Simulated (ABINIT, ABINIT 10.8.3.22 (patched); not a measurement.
# How the form of the self-energy moves the gap of SiC (Moissanite)

Wanted: the gap of SiC (Moissanite) under several approximations, with cost.

Program: ABINIT 10.8.3.22 (patched build). Level of theory: LDA and many-body steps on it, plane waves. Results are calculated unless marked as measured.

**Experimental background.**

- Gap 3.33 eV: band gap at cryogenic temperature; bulk crystal (literature value) (quoted in “Silicon carbide diodes for neutron detection”, 2020, arxiv:2009.14696).

Report form: the programs' logs are mostly left out.

### 1. Set-up

Symmetry: P6_3mc, No. 186, hexagonal system. The conventional cell has a = 3.076 Å, b = 3.076 Å, c = 5.048 Å, α = 90.00°, β = 90.00°, γ = 120.00°. Nearest to Si lie 4 C at 1.87 to 1.94 Å. C has 4 Si at 1.87 to 1.94 Å nearest. Farther neighbours are not listed.

The cell and positions come from the Crystallography Open Database and are kept as given unless a step says otherwise.

### 2. Empty states on the mesh, 3×3×2 mesh, 71 bands

This step: ABINIT 10.8.3.22 (patched build); DFT, LDA, plane waves, norm-conserving pseudopotentials.

The sums over transitions need many empty states on a uniform mesh; this step solves for them.

Contents of run.abi:

```
acell 3*1.0 Angstrom
rprim 
  3.075999999976 0.000000000005 0.000000000000
  -1.537999999993 2.663894142018 0.000000000000
  0.000000000000 0.000000000000 5.048000000000
ntypat 2
znucl 14 6
natom 4
typat 1 1 2 2
xred 
  0.333333333333 0.666666666667 0.000000000000
  0.666666666667 0.333333333333 0.500000000000
  0.333333333333 0.666666666667 0.385000000000
  0.666666666667 0.333333333333 0.885000000000
pp_dirpath "pseudos"
pseudos "Si.upf, C.upf"
ecut 37
ngkpt 3 3 2
nshiftk 1
shiftk 0 0 0
kptopt 1
chksymbreak 0
iscf -2
irdden 1
istwfk *1
nband 71
nbdbuf 6
tolwfr 1e-09
nstep 60
prtvol 0
indata_prefix "in"
outdata_prefix "out"
tmpdata_prefix "tmp"
```

Run with:

```bash
abinit run.abi > log
```

Elapsed: 20 s, on 1 MPI rank of Arm Neoverse V2, shared host; peak memory 0.08 GiB.

This step gave:

| Property | Result |
| --- | --- |
| gap | 2.222 eV |
| k of the valence top | 0, 0, 0 |
| k of the conduction bottom | 0.3333, 0.3333, 0 |
| least direct gap | 4.311 eV |
| k points computed | 6 |
| lowest point of the top converged band, above the valence top | 58.2963 eV |

On this mesh the gap is 2.222 eV.

The density comes from a self-consistent run that is not shown.

### 3. Screening, 3×3×2 mesh, 65 bands, screening to 152.4 eV

The RPA dielectric matrix is built and inverted for each q.

This step: RPA screening on LDA, plane waves, norm-conserving pseudopotentials.

Edit run.abi of step 2 so:

```diff
@@ -22,10 +22,11 @@
 chksymbreak 0
-iscf -2
-irdden 1
 istwfk *1
-nband 71
-nbdbuf 6
-tolwfr 1e-09
-nstep 60
-prtvol 0
+occopt 1
+irdwfk 1
+optdriver 3
+nband 65
+ecuteps 5.6
+inclvkb 2
+awtr 1
+symchi 1
 indata_prefix "in"
```

Run with:

```bash
abinit run.abi > log
```

Elapsed: 9.1 s, on 1 MPI rank; peak memory 0.18 GiB.

Numbers from this step:

```
ε∞ with local fields, on this mesh, along the program's q direction : 8.802
the same without local fields                                       : 9.636
plasma frequency                                                    : 23.09 eV
plane waves in the screening matrix                                 : 161
```

Local fields lower ε∞ by 9 %. On a Γ-centred mesh this coarse the value itself is usually too large, while a short band sum pulls it down.

### 4. G0W0, Godby-Needs plasmon pole

The self-energy is evaluated for the states that the input lists, and the levels follow from it, in one-shot runs by the linearised quasiparticle equation.

This step: G0W0 on LDA, plane waves, norm-conserving pseudopotentials.

Edit run.abi of step 3 so:

```diff
@@ -25,8 +25,19 @@
 irdwfk 1
-optdriver 3
+optdriver 4
 nband 65
+gwcalctyp 0
+ecutsigx 37
+symsigma 1
+nkptgw 3
+kptgw 
+  0.0000000000 0.0000000000 0.0000000000
+  0.3333333333 0.3333333333 0.0000000000
+  0.3333333333 0.0000000000 0.0000000000
+bdgw 
+  6 10
+  7 10
+  7 10
 ecuteps 5.6
-inclvkb 2
-awtr 1
-symchi 1
+irdscr 1
+ppmodel 1
 indata_prefix "in"
```

Run with:

```bash
abinit run.abi > log
```

Wall time 9.4 s (1 MPI rank); peak memory 0.18 GiB.

This step gave:

```
G0W0 gap on the points computed              : 2.832 eV
starting gap on the mesh                     : 2.222 eV
k of the valence top                         : 0, 0, 0
k of the conduction bottom                   : 0.3333, 0.3333, 0
Z at the valence top                         : 0.799
Z at the conduction bottom                   : 0.828
least direct G0W0 gap on the computed points : 5.242 eV
```

The gap on the mesh goes from 2.22 eV to 2.83 eV, a correction of +0.61 eV.

### 5. G0W0, Hybertsen-Louie plasmon pole

Edit run.abi of step 4 so:

```diff
@@ -41,3 +41,3 @@
 irdscr 1
-ppmodel 1
+ppmodel 2
 indata_prefix "in"
```

Run with:

```bash
abinit run.abi > log
```

The job ended after 9 s (1 MPI rank; peak memory 0.18 GiB).

Numbers from this step:

* G0W0 gap on the points computed: 2.821 eV
* starting gap on the mesh: 2.222 eV
* k of the valence top: 0, 0, 0
* k of the conduction bottom: 0.3333, 0.3333, 0
* Z at the valence top: 0.821
* Z at the conduction bottom: 0.843
* least direct G0W0 gap on the computed points: 5.279 eV

Against G0W0 in ABINIT (3×3×2 mesh, 65 bands, screening to 152.4 eV, Godby-Needs plasmon pole), the gap moves by −0.011 eV.

### 6. G0W0, von der Linden-Horsch plasmon pole

Edit run.abi of step 5 so:

```diff
@@ -41,3 +41,3 @@
 irdscr 1
-ppmodel 2
+ppmodel 3
 indata_prefix "in"
```

Run with:

```bash
abinit run.abi > log
```

The job ended after 4.5 s (1 MPI rank; peak memory 0.18 GiB).

Numbers from this step:

```
G0W0 gap on the points computed              : 2.770 eV
starting gap on the mesh                     : 2.222 eV
k of the valence top                         : 0, 0, 0
k of the conduction bottom                   : 0.3333, 0.3333, 0
least direct G0W0 gap on the computed points : 5.226 eV
```

Against G0W0 in ABINIT (3×3×2 mesh, 65 bands, screening to 152.4 eV, Godby-Needs plasmon pole), the gap moves by −0.062 eV.

### 7. G0W0, Engel-Farid plasmon pole

Edit run.abi of step 6 so:

```diff
@@ -41,3 +41,3 @@
 irdscr 1
-ppmodel 3
+ppmodel 4
 indata_prefix "in"
```

Run with:

```bash
abinit run.abi > log
```

Elapsed: 4.5 s, on 1 MPI rank; peak memory 0.18 GiB.

Numbers from this step:

* G0W0 gap on the points computed: 2.868 eV
* starting gap on the mesh: 2.222 eV
* k of the valence top: 0, 0, 0
* k of the conduction bottom: 0.3333, 0.3333, 0
* least direct G0W0 gap on the computed points: 5.293 eV

Against G0W0 in ABINIT (3×3×2 mesh, 65 bands, screening to 152.4 eV, Godby-Needs plasmon pole), the gap moves by +0.036 eV.

### 8. One-shot SEX

This step: one-shot SEX on LDA, plane waves, norm-conserving pseudopotentials.

Edit run.abi of step 7 so:

```diff
@@ -27,3 +27,3 @@
 nband 65
-gwcalctyp 0
+gwcalctyp 6
 ecutsigx 37
@@ -41,3 +41,2 @@
 irdscr 1
-ppmodel 4
 indata_prefix "in"
```

Run with:

```bash
abinit run.abi > log
```

It took 2 s on 1 MPI rank; peak memory 0.13 GiB.

Numbers from this step:

| Item | Value |
| --- | --- |
| quasiparticle gap on the points computed | 0.9720 eV |
| starting gap on the mesh | 2.222 eV |
| k of the valence top | 0, 0, 0 |
| k of the conduction bottom | 0.3333, 0.3333, 0 |
| least direct quasiparticle gap on the computed points | 4.083 eV |

Against G0W0 in ABINIT (3×3×2 mesh, 65 bands, screening to 152.4 eV, Godby-Needs plasmon pole), the gap moves by −1.860 eV.

### 9. One-shot COHSEX

This step: one-shot COHSEX on LDA, plane waves, norm-conserving pseudopotentials.

Edit run.abi of step 8 so:

```diff
@@ -27,3 +27,3 @@
 nband 65
-gwcalctyp 6
+gwcalctyp 7
 ecutsigx 37
```

Run with:

```bash
abinit run.abi > log
```

Wall time 2.1 s (1 MPI rank); peak memory 0.13 GiB.

Numbers from this step:

```yaml
quasiparticle_gap_on_the_points_computed: 3.854 eV
starting_gap_on_the_mesh: 2.222 eV
k_of_the_valence_top: 0, 0, 0
k_of_the_conduction_bottom: 0.3333, 0.3333, 0
least_direct_quasiparticle_gap_on_the_computed_points: 6.228 eV
```

Against G0W0 in ABINIT (3×3×2 mesh, 65 bands, screening to 152.4 eV, Godby-Needs plasmon pole), the gap moves by +1.022 eV.

### 10. One-shot Hartree-Fock

This step: one-shot Hartree-Fock on LDA, plane waves, norm-conserving pseudopotentials.

Edit run.abi of step 9 so:

```diff
@@ -26,4 +26,4 @@
 optdriver 4
-nband 65
-gwcalctyp 7
+nband 12
+gwcalctyp 5
 ecutsigx 37
@@ -39,4 +39,4 @@
   7 10
-ecuteps 5.6
-irdscr 1
+ixc_sigma 40
+fftgw 31
 indata_prefix "in"
```

Run with:

```bash
abinit run.abi > log
```

The job ended after 1.9 s (1 MPI rank; peak memory 0.1 GiB).

Numbers from this step:

* quasiparticle gap on the points computed: 9.143 eV
* starting gap on the mesh: 2.222 eV
* k of the valence top: 0, 0, 0
* k of the conduction bottom: 0.3333, 0.3333, 0
* least direct quasiparticle gap on the computed points: 12.36 eV

Against G0W0 in ABINIT (3×3×2 mesh, 65 bands, screening to 152.4 eV, Godby-Needs plasmon pole), the gap moves by +6.311 eV.

### 11. Screening, 3×3×2 mesh, 65 bands, screening to 152.4 eV

This step: RPA screening on LDA, plane waves, norm-conserving pseudopotentials.

Edit run.abi of step 10 so:

```diff
@@ -25,18 +25,14 @@
 irdwfk 1
-optdriver 4
-nband 12
-gwcalctyp 5
-ecutsigx 37
-symsigma 1
-nkptgw 3
-kptgw 
-  0.0000000000 0.0000000000 0.0000000000
-  0.3333333333 0.3333333333 0.0000000000
-  0.3333333333 0.0000000000 0.0000000000
-bdgw 
-  6 10
-  7 10
-  7 10
-ixc_sigma 40
-fftgw 31
+optdriver 3
+nband 65
+ecuteps 5.6
+inclvkb 2
+awtr 1
+symchi 1
+gwcalctyp 2
+nfreqre 16
+freqremax 40 eV
+nfreqim 8
+spmeth 1
+nomegasf 120
 indata_prefix "in"
```

Run with:

```bash
abinit run.abi > log
```

It took 12 s on 1 MPI rank; peak memory 0.23 GiB.

Numbers from this step:

```
ε∞ with local fields, on this mesh, along the program's q direction : 8.824
the same without local fields                                       : 9.661
plasma frequency                                                    : 23.09 eV
plane waves in the screening matrix                                 : 161
```

### 12. G0W0, contour deformation

This step: G0W0 on LDA, plane waves, norm-conserving pseudopotentials.

Edit run.abi of step 11 so:

```diff
@@ -25,14 +25,18 @@
 irdwfk 1
-optdriver 3
+optdriver 4
 nband 65
+gwcalctyp 2
+ecutsigx 37
+symsigma 1
+nkptgw 3
+kptgw 
+  0.0000000000 0.0000000000 0.0000000000
+  0.3333333333 0.3333333333 0.0000000000
+  0.3333333333 0.0000000000 0.0000000000
+bdgw 
+  6 10
+  7 10
+  7 10
 ecuteps 5.6
-inclvkb 2
-awtr 1
-symchi 1
-gwcalctyp 2
-nfreqre 16
-freqremax 40 eV
-nfreqim 8
-spmeth 1
-nomegasf 120
+irdscr 1
 indata_prefix "in"
```

Run with:

```bash
abinit run.abi > log
```

It took 6.2 s on 1 MPI rank; peak memory 0.24 GiB.

This step gave:

- G0W0 gap on the points computed: 2.879 eV
- starting gap on the mesh: 2.222 eV
- k of the valence top: 0, 0, 0
- k of the conduction bottom: 0.3333, 0.3333, 0
- least direct G0W0 gap on the computed points: 5.277 eV

Against G0W0 in ABINIT (3×3×2 mesh, 65 bands, screening to 152.4 eV, Godby-Needs plasmon pole), the gap moves by +0.047 eV.

### 13. Screening, 3×3×2 mesh, 65 bands, screening to 152.4 eV

This step: RPA screening on LDA, plane waves, norm-conserving pseudopotentials.

Edit run.abi of step 12 so:

```diff
@@ -25,18 +25,11 @@
 irdwfk 1
-optdriver 4
+optdriver 3
 nband 65
-gwcalctyp 2
-ecutsigx 37
-symsigma 1
-nkptgw 3
-kptgw 
-  0.0000000000 0.0000000000 0.0000000000
-  0.3333333333 0.3333333333 0.0000000000
-  0.3333333333 0.0000000000 0.0000000000
-bdgw 
-  6 10
-  7 10
-  7 10
 ecuteps 5.6
-irdscr 1
+inclvkb 2
+awtr 1
+symchi 1
+gwcalctyp 1
+nfreqre 0
+nfreqim 16
 indata_prefix "in"
```

Run with:

```bash
abinit run.abi > log
```

The job ended after 17 s (1 MPI rank; peak memory 0.18 GiB).

This step gave:

```yaml
eps_infinity_with_local_fields_on_this_mesh_along_the_program_s_q_direction: 8.802
the_same_without_local_fields: 9.636
plasma_frequency: 23.09 eV
plane_waves_in_the_screening_matrix: 161
```

### 14. G0W0, analytic continuation

This step: G0W0 on LDA, plane waves, norm-conserving pseudopotentials.

Edit run.abi of step 13 so:

```diff
@@ -25,11 +25,20 @@
 irdwfk 1
-optdriver 3
+optdriver 4
 nband 65
+gwcalctyp 1
+ecutsigx 37
+symsigma 1
+nkptgw 3
+kptgw 
+  0.0000000000 0.0000000000 0.0000000000
+  0.3333333333 0.3333333333 0.0000000000
+  0.3333333333 0.0000000000 0.0000000000
+bdgw 
+  6 10
+  7 10
+  7 10
 ecuteps 5.6
-inclvkb 2
-awtr 1
-symchi 1
-gwcalctyp 1
-nfreqre 0
-nfreqim 16
+irdscr 1
+nomegasi 12
+omegasimax 25 eV
 indata_prefix "in"
```

Run with:

```bash
abinit run.abi > log
```

Run time: 10 s. Hardware: 1 MPI rank; peak memory 0.22 GiB.

Numbers from this step:

| Property | Result |
| --- | --- |
| G0W0 gap on the points computed | 2.825 eV |
| starting gap on the mesh | 2.222 eV |
| k of the valence top | 0, 0, 0 |
| k of the conduction bottom | 0.3333, 0.3333, 0 |
| least direct G0W0 gap on the computed points | 5.26 eV |

Against G0W0 in ABINIT (3×3×2 mesh, 65 bands, screening to 152.4 eV, Godby-Needs plasmon pole), the gap moves by −0.007 eV.

### 15. Side by side

Times are wall times on 1 MPI rank of Arm Neoverse V2, shared host, good to a factor of about two. A run's time includes the screening step that it read.

```csv
run,mesh,bands,screening cutoff (eV),DFT gap (eV),gap on the mesh (eV),direct (eV),ε∞ used,time
"G0W0, Godby-Needs plasmon pole",3×3×2,65,152.4,2.222,2.832,5.242,8.80,18 s
"G0W0, Hybertsen-Louie plasmon pole",3×3×2,65,152.4,2.222,2.821,5.279,8.80,18 s
"G0W0, von der Linden-Horsch plasmon pole",3×3×2,65,152.4,2.222,2.770,5.226,8.80,14 s
"G0W0, Engel-Farid plasmon pole",3×3×2,65,152.4,2.222,2.868,5.293,8.80,14 s
one-shot SEX,3×3×2,65,152.4,2.222,0.972,4.083,8.80,11 s
one-shot COHSEX,3×3×2,65,152.4,2.222,3.854,6.228,8.80,11 s
one-shot Hartree-Fock,3×3×2,-,-,2.222,9.143,12.359,-,1.9 s
"G0W0, contour deformation",3×3×2,65,152.4,2.222,2.879,5.277,8.82,18 s
"G0W0, analytic continuation",3×3×2,65,152.4,2.222,2.825,5.260,8.80,27 s
```

### 16. Results

```json
{
 "G0W0, Godby-Needs plasmon pole": "2.832 eV",
 "G0W0, Hybertsen-Louie plasmon pole": "2.821 eV",
 "G0W0, von der Linden-Horsch plasmon pole": "2.770 eV",
 "G0W0, Engel-Farid plasmon pole": "2.868 eV",
 "one-shot SEX": "0.972 eV",
 "one-shot COHSEX": "3.854 eV",
 "one-shot Hartree-Fock": "9.143 eV",
 "G0W0, contour deformation": "2.879 eV",
 "G0W0, analytic continuation": "2.825 eV",
 "known limits": "not at the basis limit; coarse k mesh"
}
```

**Reading.** G0W0, Hybertsen-Louie plasmon pole: −0.011 eV against G0W0, Godby-Needs plasmon pole. G0W0, von der Linden-Horsch plasmon pole: −0.062 eV against G0W0, Godby-Needs plasmon pole. G0W0, Engel-Farid plasmon pole: +0.036 eV against G0W0, Godby-Needs plasmon pole. One-shot SEX: −1.860 eV against G0W0, Godby-Needs plasmon pole. One-shot COHSEX: +1.022 eV against G0W0, Godby-Needs plasmon pole. One-shot Hartree-Fock: +6.311 eV against G0W0, Godby-Needs plasmon pole. G0W0, contour deformation: +0.047 eV against G0W0, Godby-Needs plasmon pole. G0W0, analytic continuation: −0.007 eV against G0W0, Godby-Needs plasmon pole. Bare exchange alone opens the gap to 9.14 eV; against G0W0, correlation takes back 6.31 eV. Static COHSEX lies above G0W0: it lacks the factor Z and overstates the Coulomb hole of the filled states. Against experiment, by G0W0, Godby-Needs plasmon pole: the gap of 2.83 eV lies −0.50 eV from the measured 3.33 eV (kind not stated, quoted 2020). These are gaps on the mesh, at modest bands and cutoff. The calculation has static nuclei and no excitons; a measured gap holds zero-point and thermal motion, which mostly lowers it. Bands and cutoff are finite, so the gap is not at the basis limit. The miss can reach some tenths of an eV and take either sign; the mesh is an error of its own. In the G0W0 runs levels were corrected at 3 k points alone, so a gap called «on the mesh» is the least over those, and an edge elsewhere would be missed. The 3×3×2 mesh is coarse for this cell, which bears on the long-range parts of exchange and screening.

[Paths, hosts, dates, memory and timing lines, banners, echoed tables and standing remarks are left out of the program output.]

[Logs are printed without paths, hosts, clocks, repeated set-up lines and the standing remarks that a program may print on its own settings, such as how far it seeks lower states.]

[Runs of the session that timed out or met a known fault of the program may be left out.]

[Hosts, paths, dates, database ids (printed as entryN), source tags and the programs' standing remarks are cut or masked in the printed files.]

[G0W0 gaps are taken among the corrected bands and points alone; a level outside them can change the order at an edge.]

[Where the unnamed code stands beside ABINIT at settings called matched, ABINIT's density can come from a denser mesh and the files from another edition; pairs whose starting gaps differed by over 0.03 eV were left out, so agreement reads better than it is.]
